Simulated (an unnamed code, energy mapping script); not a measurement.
# Spin model of EuGe3Ir from collinear orders, part 2 of 3

How strongly do the moments of EuGe3Ir couple under PBE+U (6 eV)? The plan is to run several orders and fit a Heisenberg model.

PBE with U = 6 eV on Eu f, ortho-atomic projectors; plane waves, U on orthogonalised atomic orbitals unless named otherwise, collinear spin, no spin–orbit coupling.

So far. Step 4 (Parallel start in cell A (10 atoms)): The run ends ferromagnetic.

## 5. Compensated +− start in cell A (10 atoms)

This order reverses 4 of the 4 neighbours at 4.47 Å, 4 of the 8 neighbours at 5.97 Å and 0 of the 4 neighbours at 6.33 Å, counted for an average magnetic atom.

input.yaml reads:

```yaml
crystal:
  lattice:
    - [2.236154, -2.236154, -5.067373]
    - [2.236154, -2.236154, 5.067373]
    - [-4.472308, -4.472308, 0.0]
  atoms:
    - { symbol: Eu, position: [0.499649, 0.500351, 0.5], spin: 7.0 }
    - { symbol: Eu, position: [0.999649, 0.000351, 0.0], spin: -7.0 }
    - { symbol: Ge, position: [0.504924, 0.995076, 0.25] }
    - { symbol: Ge, position: [0.004924, 0.495076, 0.75] }
    - { symbol: Ge, position: [0.004924, 0.495076, 0.25] }
    - { symbol: Ge, position: [0.504924, 0.995076, 0.75] }
    - { symbol: Ge, position: [0.915619, 0.084381, 0.5] }
    - { symbol: Ge, position: [0.415619, 0.584381, 0.0] }
    - { symbol: Ir, position: [0.152284, 0.847716, 0.5] }
    - { symbol: Ir, position: [0.652284, 0.347716, 0.0] }
magnetization:
  spin_polarized: true
kpoints:
  mp_grid: { grid: [6, 6, 5] }
hamiltonian:
  xc: pbe
  hubbard:
    sites:
      - { species: Eu, l: f, u_eff: 6.0 }
      - { site: 0, l: f, u_eff: 6.0, starting_ns: [{ spin: up, occupation_matrix: eu1_major }, { spin: down, occupation_matrix: eu1_minor }] }
      - { site: 1, l: f, u_eff: 6.0, starting_ns: [{ spin: up, occupation_matrix: eu1_minor }, { spin: down, occupation_matrix: eu1_major }] }
    projectors: ortho-atomic
    occupation_matrices:
      eu1_major:
        matrix:
          - [0.987, 0.0, 0.0, 0.0, 0.0, 0.0, 0.0]
          - [0.0, 0.992, 0.0, 0.0, 0.0, -0.003, 0.0]
          - [0.0, 0.0, 0.992, 0.0, 0.0, 0.0, 0.003]
          - [0.0, 0.0, 0.0, 0.992, 0.0, 0.0, 0.0]
          - [0.0, 0.0, 0.0, 0.0, 0.986, 0.0, 0.0]
          - [0.0, -0.003, 0.0, 0.0, 0.0, 0.991, 0.0]
          - [0.0, 0.0, 0.003, 0.0, 0.0, 0.0, 0.991]
      eu1_minor:
        matrix:
          - [0.002, 0.0, 0.0, 0.0, 0.0, 0.0, 0.0]
          - [0.0, 0.001, 0.0, 0.0, 0.0, 0.0, 0.0]
          - [0.0, 0.0, 0.001, 0.0, 0.0, 0.0, 0.0]
          - [0.0, 0.0, 0.0, 0.002, 0.0, 0.0, 0.0]
          - [0.0, 0.0, 0.0, 0.0, 0.002, 0.0, 0.0]
          - [0.0, 0.0, 0.0, 0.0, 0.0, 0.001, 0.0]
          - [0.0, 0.0, 0.0, 0.0, 0.0, 0.0, 0.001]
scf:
  occupations: { method: fermi_dirac, width: 0.1 }
output:
  eigenvalues: true
  write_density: true
  write_potential: true
  elf: true
  volumetric_format: npy
```

Launch:

```sh
dft run input.yaml --threads 4 --pin off --max-ram 8192MiB --backend cpu --events-out ev --progress --plain --runs-dir out
```

Numbers of over 12 decimals in the logs are rounded to 6 here.

Log:

```text
[...]
Crystal: 10 atoms, lattice volume = 202.711 Å³
Basis set: ecut = 420 eV, 3943 PW (Γ)
Bands: 100, of which v1, the nominal top of the filled ones, is band 76 counted from 1 (75 counted from 0)
Symmetry: 4 space group operations
[...]
k-points: 39 of 180 (time reversal used)
[...]
Starting moments: Σ|m| = 14 μB on 2 of 10 sites
Starting magnetic order: antiferromagnet; a translation exchanges its spin sublattices: spin-degenerate at every k-point
[...]
the translation (0.5, 0.5, 0.5) carries every atom to within crystal.symmetry.tolerance of an atom of its element with the starting moment reversed, but both spin channels are solved: the dense FFT box has an odd point count along it
SCF iter   1: F=—  HF=-67175.933259 eV  |F-HF|=—  |Δ(HF+E_count)|=         —  Δρ=1.82e-1 (↑1.82e-1 ↓1.82e-1)  dr2=9.63e0  dr2_m=5.94e1  M=0.000 μB ∫|m|=14.868 μB  β_m=1.00  ethr=3.10e-3  ⟨swp⟩=5.4  Hψ=25393  notcnv=0  defer=313
[...]
SCF iter  15: F=-67178.651422 eV  HF=-67178.651422 eV  |F-HF|=7.39e-9  |Δ(HF+E_count)|=   6.06e-8  Δρ=2.08e-6 (↑1.39e-6 ↓2.08e-6)  dr2=9.46e-9  dr2_m=4.05e-9  M=-0.000 μB ∫|m|=14.277 μB  ethr=6.58e-11  ⟨swp⟩=2.4  Hψ=22368  notcnv=0
SCF 1 converged in 15 iterations: F = -67178.651422 eV  dr2 = 9.46e-9
[...]
SCF converged after 15 iterations
Magnetization: -0.0000 μB (76.0000 up, 76.0000 down)
Absolute magnetization: 14.2804 μB (∫|ρ↑−ρ↓|, with the PAW one-centre terms)
[...]
Per-site moments (μB) at R_I (Å): [(6.915457, 1.350963), (-6.915463, 1.350963), (1.955152126634379e-8, 1.017334), (1.9551520533275732e-8, 1.017334), (1.955152052932846e-8, 1.017334), (1.9551520957928573e-8, 1.017334), (0.00180695, 0.989398), (-0.00180702, 0.989398), (-0.00864083, 0.989398), (0.00864104, 0.989398)]
Free energy (F): -67178.651422 eV
[...]
Internal energy: -67178.540862 eV  (E = F + TS)
E sigma→0 (E₀):  -67178.596142 eV
Entropy (-TS):   -0.110560 eV (-11.056 meV/atom)
Fermi energy:    13.250881 eV
[...]
--- Specified on-site occupations, and those of the state reported ---
  electrons in the specified blocks: 13.8820 specified, 13.8847 found
[...]
--- Band table (eV; the first three rows and the last of 78) ---
  k-point 0 ↑: bands = [... 72 lower, 11.8414, 12.0635, 12.2704, 12.2736, 13.8980, 13.8981, 14.8256, 15.3065, ... 20 higher]
  k-point 1 ↑: bands = [... 72 lower, 11.8396, 12.1788, 12.4016, 12.5072, 13.0068, 13.4723, 15.2221, 15.8782, ... 20 higher]
  k-point 2 ↑: bands = [... 72 lower, 11.8271, 12.0462, 12.2942, 12.4950, 12.6973, 13.6287, 15.0444, 15.4672, ... 20 higher]
  k-point 38 ↓: bands = [... 72 lower, 12.5046, 13.1723, 13.2395, 13.3540, 13.8956, 14.0286, 15.0138, 15.1454, ... 20 higher]
Occupation matrices written to <dir>
```

The job ended after 2.8 min (4 threads of Arm Neoverse N1, shared host; peak memory 1.7 GiB).

Spin moment in the sphere by atom:

```csv
atom,spin moment in the sphere (μB)
Eu1,6.92
Eu2,-6.92
Ge3,0.00
Ge4,0.00
Ge5,0.00
Ge6,0.00
Ge7,0.00
Ge8,0.00
Ir9,-0.01
Ir10,0.01
```

The run ends antiferromagnetic, 1.81 meV a magnetic atom below the parallel order of its cell (energies taken at zero occupation width, not the printed F).

Spin density in the ab plane at fractional z = 0.500, with atoms of Eu and Ge and Ir within 0.2 Å of it.

Ten even steps from '_' (0 e/Å³) to '@' (15 e/Å³), each cell a mean:
```
__________________________________
__________________________________
__________________________________
__________________________________
__________________________________
__________________________________
________________..::..____________
______________..****::____________
______________==@@**..____________
______________::--..______________
__________________________________
__________________________________
__________________________________
__________________________________
__________________________________
__________________________________
__________________________________
```
Columns run along a (6.0 Å), rows up along b (6.0 Å). Atoms in or near the plane, at fractional coordinates: Eu at (0.50, 0.50), Ge at (0.92, 0.08), Ir at (0.15, 0.85).

ELF in the ab plane at fractional z = 0.500, with atoms of Eu and Ge and Ir within 0.2 Å of it. It is the smooth field of the valence electrons, not physical close to the nuclei.

Ten even steps from '0' (0.02) to '9' (0.77), each cell a mean:
```
55788534322454445
47778533322355565
68568433211235654
78885332100012444
67753321134311344
44333213799721344
43332138999831244
43320279439830244
32210597049710233
22101698798301222
33211699984001223
55411356520012345
45531111000124555
34553211111235532
25654444322355300
35544444432454100
55455444323454102
```
Columns run along a (6.0 Å), rows up along b (6.0 Å). Atoms in or near the plane, at fractional coordinates: Eu at (0.50, 0.50), Ge at (0.92, 0.08), Ir at (0.15, 0.85).

## 6. Another try at this order

The input is changed once more, to see how this run answers a poor choice.

Changes to input.yaml since step 5:

```diff
@@ -49,7 +49,5 @@
   occupations: { method: fermi_dirac, width: 0.1 }
+  max_iter: 100
 output:
   eigenvalues: true
-  write_density: true
-  write_potential: true
-  elf: true
-  volumetric_format: npy
+accuracy: 2.5
```

Log:

```text
Error: YAML parse error: error: line 53 column 1: unknown variant `2.5`, expected one of low, medium, high
  --> <input>:53:1
   |
51 | output:
52 |   eigenvalues: true
53 | accuracy: 2.5
   | ^ unknown variant `2.5`, expected one of low, medium, high
```

Elapsed: 0.03 s, on 4 threads; peak memory 0.024 GiB.

The program refused the input before any cycle.

The program's message: “Error: YAML parse error: error: line 53 column 1: unknown variant `2.5`, expected one of low, medium, high”

The change that led to it: accuracy = 2.5.

## 7. Run 3 (parallel; cell B, 10 atoms)

The parallel order again, as the reference for this cell.

This run holds the same structure in another cell (a 5.973 → 4.472 Å, b 5.973 → 4.472 Å, c 6.325 → 10.135 Å, γ 116.1 → 90.0°).

input.yaml reads:

```yaml
crystal:
  lattice:
    - [0.0, -4.472308, 0.0]
    - [-4.472308, 0.0, 0.0]
    - [0.0, 0.0, -10.134746]
  atoms:
    - { symbol: Eu, position: [0.5, 0.5, 0.499649], spin: 7.0 }
    - { symbol: Eu, position: [0.0, 0.0, 0.999649], spin: 7.0 }
    - { symbol: Ge, position: [0.5, 0.0, 0.254924] }
    - { symbol: Ge, position: [0.0, 0.5, 0.754924] }
    - { symbol: Ge, position: [0.0, 0.5, 0.254924] }
    - { symbol: Ge, position: [0.5, 0.0, 0.754924] }
    - { symbol: Ge, position: [0.5, 0.5, 0.915619] }
    - { symbol: Ge, position: [0.0, 0.0, 0.415619] }
    - { symbol: Ir, position: [0.5, 0.5, 0.152284] }
    - { symbol: Ir, position: [0.0, 0.0, 0.652284] }
magnetization:
  spin_polarized: true
kpoints:
  mp_grid: { grid: [7, 7, 3] }
hamiltonian:
  xc: pbe
  hubbard:
    sites:
      - { species: Eu, l: f, u_eff: 6.0 }
      - { site: 0, l: f, u_eff: 6.0, starting_ns: [{ spin: up, occupation_matrix: eu1_major }, { spin: down, occupation_matrix: eu1_minor }] }
      - { site: 1, l: f, u_eff: 6.0, starting_ns: [{ spin: up, occupation_matrix: eu1_major }, { spin: down, occupation_matrix: eu1_minor }] }
    projectors: ortho-atomic
    occupation_matrices:
      eu1_major:
        matrix:
          - [0.987, 0.0, 0.0, 0.0, 0.0, 0.0, 0.0]
          - [0.0, 0.992, 0.0, 0.0, 0.0, -0.003, 0.0]
          - [0.0, 0.0, 0.992, 0.0, 0.0, 0.0, 0.003]
          - [0.0, 0.0, 0.0, 0.992, 0.0, 0.0, 0.0]
          - [0.0, 0.0, 0.0, 0.0, 0.986, 0.0, 0.0]
          - [0.0, -0.003, 0.0, 0.0, 0.0, 0.991, 0.0]
          - [0.0, 0.0, 0.003, 0.0, 0.0, 0.0, 0.991]
      eu1_minor:
        matrix:
          - [0.002, 0.0, 0.0, 0.0, 0.0, 0.0, 0.0]
          - [0.0, 0.001, 0.0, 0.0, 0.0, 0.0, 0.0]
          - [0.0, 0.0, 0.001, 0.0, 0.0, 0.0, 0.0]
          - [0.0, 0.0, 0.0, 0.002, 0.0, 0.0, 0.0]
          - [0.0, 0.0, 0.0, 0.0, 0.002, 0.0, 0.0]
          - [0.0, 0.0, 0.0, 0.0, 0.0, 0.001, 0.0]
          - [0.0, 0.0, 0.0, 0.0, 0.0, 0.0, 0.001]
scf:
  occupations: { method: fermi_dirac, width: 0.1 }
output:
  eigenvalues: true
```

Log:

```text
[...]
Crystal: 10 atoms, lattice volume = 202.711 Å³
Basis set: ecut = 420 eV, 3985 PW (Γ)
Bands: 100, of which v1, the nominal top of the filled ones, is band 76 counted from 1 (75 counted from 0)
Symmetry: 16 space group operations
[...]
k-points: 20 of 147 (time reversal used)
[...]
Starting moments: Σ|m| = 14 μB on 2 of 10 sites
[...]
k-point 1 ↑: bands = [... 72 lower, 11.7478, 11.7732, 11.7992, 11.9533, 11.9533, 11.9646, 12.0108, 12.0743, ... 20 higher]
  k-point 2 ↑: bands = [... 72 lower, 11.6929, 11.7207, 11.7551, 11.7700, 11.7779, 11.8822, 12.2406, 12.4154, ... 20 higher]
  k-point 19 ↓: bands = [... 72 lower, 16.6278, 16.7213, 16.9055, 17.0178, 17.6123, 17.8338, 18.3346, 18.4287, ... 20 higher]
Occupation matrices written to <dir>
[key lines of the parts left out:]
SCF converged after 14 iterations
Magnetization: 13.9684 μB (82.9842 up, 69.0158 down)
Free energy (F): -67178.647663 eV
Fermi energy:    13.231739 eV
```

Wall time 80 s (4 threads); peak memory 1.2 GiB.

The run ends ferromagnetic. For each magnetic atom its energy differs from the parallel run of the first cell by -0.21 meV, an error that one common reference would have brought in.

## 8. Compensated +− start in cell B (10 atoms)

This order reverses 0 of the 4 neighbours at 4.47 Å, 8 of the 8 neighbours at 5.97 Å and 0 of the 4 neighbours at 6.33 Å, counted for an average magnetic atom.

Changes to input.yaml since step 7:

```diff
@@ -7,3 +7,3 @@
     - { symbol: Eu, position: [0.5, 0.5, 0.499649], spin: 7.0 }
-    - { symbol: Eu, position: [0.0, 0.0, 0.999649], spin: 7.0 }
+    - { symbol: Eu, position: [0.0, 0.0, 0.999649], spin: -7.0 }
     - { symbol: Ge, position: [0.5, 0.0, 0.254924] }
@@ -26,3 +26,3 @@
       - { site: 0, l: f, u_eff: 6.0, starting_ns: [{ spin: up, occupation_matrix: eu1_major }, { spin: down, occupation_matrix: eu1_minor }] }
-      - { site: 1, l: f, u_eff: 6.0, starting_ns: [{ spin: up, occupation_matrix: eu1_major }, { spin: down, occupation_matrix: eu1_minor }] }
+      - { site: 1, l: f, u_eff: 6.0, starting_ns: [{ spin: up, occupation_matrix: eu1_minor }, { spin: down, occupation_matrix: eu1_major }] }
     projectors: ortho-atomic
```

Log:

```text
[...]
Crystal: 10 atoms, lattice volume = 202.711 Å³
Basis set: ecut = 420 eV, 3985 PW (Γ)
Bands: 100, of which v1, the nominal top of the filled ones, is band 76 counted from 1 (75 counted from 0)
Symmetry: 8 space group operations
[...]
k-points: 20 of 147 (time reversal used)
[...]
Starting moments: Σ|m| = 14 μB on 2 of 10 sites
[...]
k-point 1 ↑: bands = [... 72 lower, 12.0517, 12.0517, 12.6454, 14.3703, 14.3703, 14.8003, 15.0603, 15.0603, ... 20 higher]
  k-point 2 ↑: bands = [... 72 lower, 12.4201, 12.4823, 12.9592, 13.5227, 13.7771, 14.3170, 15.1613, 15.4253, ... 20 higher]
  k-point 19 ↓: bands = [... 72 lower, 11.7213, 11.8007, 11.8435, 12.2288, 12.3458, 15.3103, 15.5533, 16.5069, ... 20 higher]
Occupation matrices written to <dir>
[key lines of the parts left out:]
SCF converged after 15 iterations
Magnetization: 0.0000 μB (76.0000 up, 76.0000 down)
Free energy (F): -67178.653280 eV
Fermi energy:    13.229568 eV
```

Run time: 44 s. Hardware: 4 threads; peak memory 1.1 GiB; 2.8 min of CPU time.

The run ends antiferromagnetic, 3.04 meV a magnetic atom below the parallel order of its cell (energies taken at zero occupation width, not the printed F).

## 9. Run 5 (parallel; cell C, 10 atoms)

The parallel order again, as the reference for this cell.

This run holds the same structure in another cell (b 4.472 → 5.973 Å, c 10.135 → 8.700 Å, α 90.0 → 72.4°, β 90.0 → 75.1°, γ 90.0 → 68.0°).

input.yaml reads:

```yaml
crystal:
  lattice:
    - [4.472308, 0.0, 0.0]
    - [2.236154, -2.236154, -5.067373]
    - [2.236154, 6.708462, -5.067373]
  atoms:
    - { symbol: Eu, position: [0.000351, 0.9994735, 0.9998245], spin: 7.0 }
    - { symbol: Eu, position: [0.000351, 0.4994735, 0.4998245], spin: 7.0 }
    - { symbol: Ge, position: [0.745076, 0.632386, 0.877462] }
    - { symbol: Ge, position: [0.745076, 0.132386, 0.377462] }
    - { symbol: Ge, position: [0.245076, 0.382386, 0.127462] }
    - { symbol: Ge, position: [0.245076, 0.882386, 0.627462] }
    - { symbol: Ge, position: [0.584381, 0.1234285, 0.7078095] }
    - { symbol: Ge, position: [0.584381, 0.6234285, 0.2078095] }
    - { symbol: Ir, position: [0.347716, 0.478426, 0.826142] }
    - { symbol: Ir, position: [0.347716, 0.978426, 0.326142] }
magnetization:
  spin_polarized: true
kpoints:
  mp_grid: { grid: [7, 7, 7] }
hamiltonian:
  xc: pbe
  hubbard:
    sites:
      - { species: Eu, l: f, u_eff: 6.0 }
      - { site: 0, l: f, u_eff: 6.0, starting_ns: [{ spin: up, occupation_matrix: eu1_major }, { spin: down, occupation_matrix: eu1_minor }] }
      - { site: 1, l: f, u_eff: 6.0, starting_ns: [{ spin: up, occupation_matrix: eu1_major }, { spin: down, occupation_matrix: eu1_minor }] }
    projectors: ortho-atomic
    occupation_matrices:
      eu1_major:
        matrix:
          - [0.987, 0.0, 0.0, 0.0, 0.0, 0.0, 0.0]
          - [0.0, 0.992, 0.0, 0.0, 0.0, -0.003, 0.0]
          - [0.0, 0.0, 0.992, 0.0, 0.0, 0.0, 0.003]
          - [0.0, 0.0, 0.0, 0.992, 0.0, 0.0, 0.0]
          - [0.0, 0.0, 0.0, 0.0, 0.986, 0.0, 0.0]
          - [0.0, -0.003, 0.0, 0.0, 0.0, 0.991, 0.0]
          - [0.0, 0.0, 0.003, 0.0, 0.0, 0.0, 0.991]
      eu1_minor:
        matrix:
          - [0.002, 0.0, 0.0, 0.0, 0.0, 0.0, 0.0]
          - [0.0, 0.001, 0.0, 0.0, 0.0, 0.0, 0.0]
          - [0.0, 0.0, 0.001, 0.0, 0.0, 0.0, 0.0]
          - [0.0, 0.0, 0.0, 0.002, 0.0, 0.0, 0.0]
          - [0.0, 0.0, 0.0, 0.0, 0.002, 0.0, 0.0]
          - [0.0, 0.0, 0.0, 0.0, 0.0, 0.001, 0.0]
          - [0.0, 0.0, 0.0, 0.0, 0.0, 0.0, 0.001]
scf:
  occupations: { method: fermi_dirac, width: 0.1 }
output:
  eigenvalues: true
```

Log:

```text
[...]
Crystal: 10 atoms, lattice volume = 202.711 Å³
Basis set: ecut = 420 eV, 3953 PW (Γ)
Bands: 100, of which v1, the nominal top of the filled ones, is band 76 counted from 1 (75 counted from 0)
Symmetry: 4 space group operations
[...]
k-points: 100 of 343 (time reversal used)
[...]
Starting moments: Σ|m| = 14 μB on 2 of 10 sites
[...]
k-point 1 ↑: bands = [... 72 lower, 11.6526, 11.6851, 11.6896, 11.7130, 11.7430, 11.7851, 11.9878, 12.3047, ... 20 higher]
  k-point 2 ↑: bands = [... 72 lower, 11.6494, 11.6815, 11.6826, 11.7124, 11.7247, 11.7964, 12.1255, 12.3636, ... 20 higher]
  k-point 99 ↓: bands = [... 72 lower, 15.3618, 16.6999, 16.8664, 16.9099, 16.9471, 17.2789, 17.4597, 17.8632, ... 20 higher]
Occupation matrices written to <dir>
[key lines of the parts left out:]
SCF converged after 17 iterations
Magnetization: 13.9626 μB (82.9813 up, 69.0187 down)
Free energy (F): -67178.650070 eV
Fermi energy:    13.250078 eV
```

It took 7.4 min on 4 threads; peak memory 3.3 GiB; 29 min of CPU time.

The run ends ferromagnetic. For each magnetic atom its energy differs from the parallel run of the first cell by -1.94 meV, an error that one common reference would have brought in.

## 10. Order 6: compensated +−, cell C of 10 atoms

This order reverses 2 of the 4 neighbours at 4.47 Å, 4 of the 8 neighbours at 5.97 Å and 4 of the 4 neighbours at 6.33 Å, counted for an average magnetic atom.

Changes to input.yaml since step 9:

```diff
@@ -7,3 +7,3 @@
     - { symbol: Eu, position: [0.000351, 0.9994735, 0.9998245], spin: 7.0 }
-    - { symbol: Eu, position: [0.000351, 0.4994735, 0.4998245], spin: 7.0 }
+    - { symbol: Eu, position: [0.000351, 0.4994735, 0.4998245], spin: -7.0 }
     - { symbol: Ge, position: [0.745076, 0.632386, 0.877462] }
@@ -26,3 +26,3 @@
       - { site: 0, l: f, u_eff: 6.0, starting_ns: [{ spin: up, occupation_matrix: eu1_major }, { spin: down, occupation_matrix: eu1_minor }] }
-      - { site: 1, l: f, u_eff: 6.0, starting_ns: [{ spin: up, occupation_matrix: eu1_major }, { spin: down, occupation_matrix: eu1_minor }] }
+      - { site: 1, l: f, u_eff: 6.0, starting_ns: [{ spin: up, occupation_matrix: eu1_minor }, { spin: down, occupation_matrix: eu1_major }] }
     projectors: ortho-atomic
```

Log:

```text
[...]
Crystal: 10 atoms, lattice volume = 202.711 Å³
Basis set: ecut = 420 eV, 3953 PW (Γ)
Bands: 100, of which v1, the nominal top of the filled ones, is band 76 counted from 1 (75 counted from 0)
Symmetry: 2 space group operations
[...]
k-points: 100 of 343 (time reversal used)
[...]
Starting moments: Σ|m| = 14 μB on 2 of 10 sites
[...]
k-point 1 ↑: bands = [... 72 lower, 12.3069, 12.3096, 12.5984, 13.3618, 13.5838, 13.8202, 14.1110, 14.9454, ... 20 higher]
  k-point 2 ↑: bands = [... 72 lower, 12.3215, 12.3854, 12.4754, 13.0952, 13.1704, 13.6627, 13.9276, 15.1257, ... 20 higher]
  k-point 99 ↓: bands = [... 72 lower, 11.7685, 11.8574, 12.2131, 12.2798, 13.6167, 14.5094, 15.2544, 15.2858, ... 20 higher]
Occupation matrices written to <dir>
[key lines of the parts left out:]
SCF converged after 15 iterations
Magnetization: 0.0000 μB (76.0000 up, 76.0000 down)
Free energy (F): -67178.655875 eV
Fermi energy:    13.250936 eV
```

The job ended after 3.5 min (4 threads; peak memory 2.9 GiB).

The run ends antiferromagnetic, 2.94 meV a magnetic atom below the parallel order of its cell (energies taken at zero occupation width, not the printed F).

[end of part 2 of 3]

[Logs and program files are shortened in this print: banners, set-up blocks, solver, clock and traceback lines can be left out without a mark of their own.]

[Logs are printed without paths, hosts, clocks, repeated set-up lines and the standing remarks that a program may print on its own settings, such as how far it seeks lower states.]

[Hosts, paths, dates, database ids (printed as entryN), source tags and the programs' standing remarks are cut or masked in the printed files.]

[Where a cell is said to come from a database of computed structures, the database is the Materials Project.]
